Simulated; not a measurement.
Consider Li2MnBr4, space group Cmmm.

```xyz
7
Lattice="3.8855 -5.5035 0.0000 3.8855 5.5035 0.0000 0.0000 0.0000 3.8642" Properties=species:S:1:pos:R:3 pbc="T T T"
Li    1.9428   -2.7518    1.9321
Li    1.9428    2.7518    1.9321
Mn    0.0000    0.0000    0.0000
Br    5.8986    0.0000    1.9321
Br    1.8725    0.0000    1.9321
Br    3.8855   -2.8225    0.0000
Br    3.8855    2.8225    0.0000
```

Level of theory: PBEsol with U = 4 eV on Mn d; plane-wave spin-polarised DFT, collinear, default PAW files, self-consistent single point. Run with cutoff 420 eV, 6×6×8 k-mesh, Fermi-Dirac occupations, smearing width 0.05 eV, search for lower states off, initial order ferro +, supercell matrix ([1, 0, 0], [0, 1, 0], [0, 0, 1]), start orbitals matrices of the lowest run, PAW set soft 2, starting moments 0 0 4.5 0 0 0 0 μB. The run is spin-polarised. Functional: PBEsol with U = 4 eV on Mn d. The cell is a computed entry of a database, at its computed volume; whether it is the phase that this substance takes at low temperature was not checked, so the results belong to this structure alone. The program's own search for lower states was off in the run that this rests on.

Predict the site moment.

The site moments add up to 4.65 μB, near the cell's 5.00 μB; the rest lies between the atoms. Symmetry leaves 4 kinds of site among the 7 atoms, and equivalent atoms carry values of equal size. Of the site moment by atom, the largest in size is 4.54 μB, on Mn3.

Site moment by atom:

| atom | site moment (μB) |
| --- | --- |
| Li1 | 0.00 |
| Li2 | 0.00 |
| Mn3 | 4.54 |
| Br4 | 0.04 |
| Br5 | 0.04 |
| Br6 | 0.02 |
| Br7 | 0.02 |

Cost of the run (SCF, PBEsol+U, spin-polarised, Li2MnBr4, 7 atoms, k-mesh 6×6×8, cutoff 420 eV): 20 s of wall time on 4 threads of Arm Neoverse V1, shared host.

[Logs and program files are shortened in this print: banners, set-up blocks, solver, clock and traceback lines can be left out without a mark of their own.]

[Logs are printed without paths, hosts, clocks, repeated set-up lines and the standing remarks that a program may print on its own settings, such as how far it seeks lower states.]

[Hosts, paths, dates, database ids (printed as entryN), source tags and the programs' standing remarks are cut or masked in the printed files.]

[Where a cell is said to come from a database of computed structures, the database is the Materials Project.]
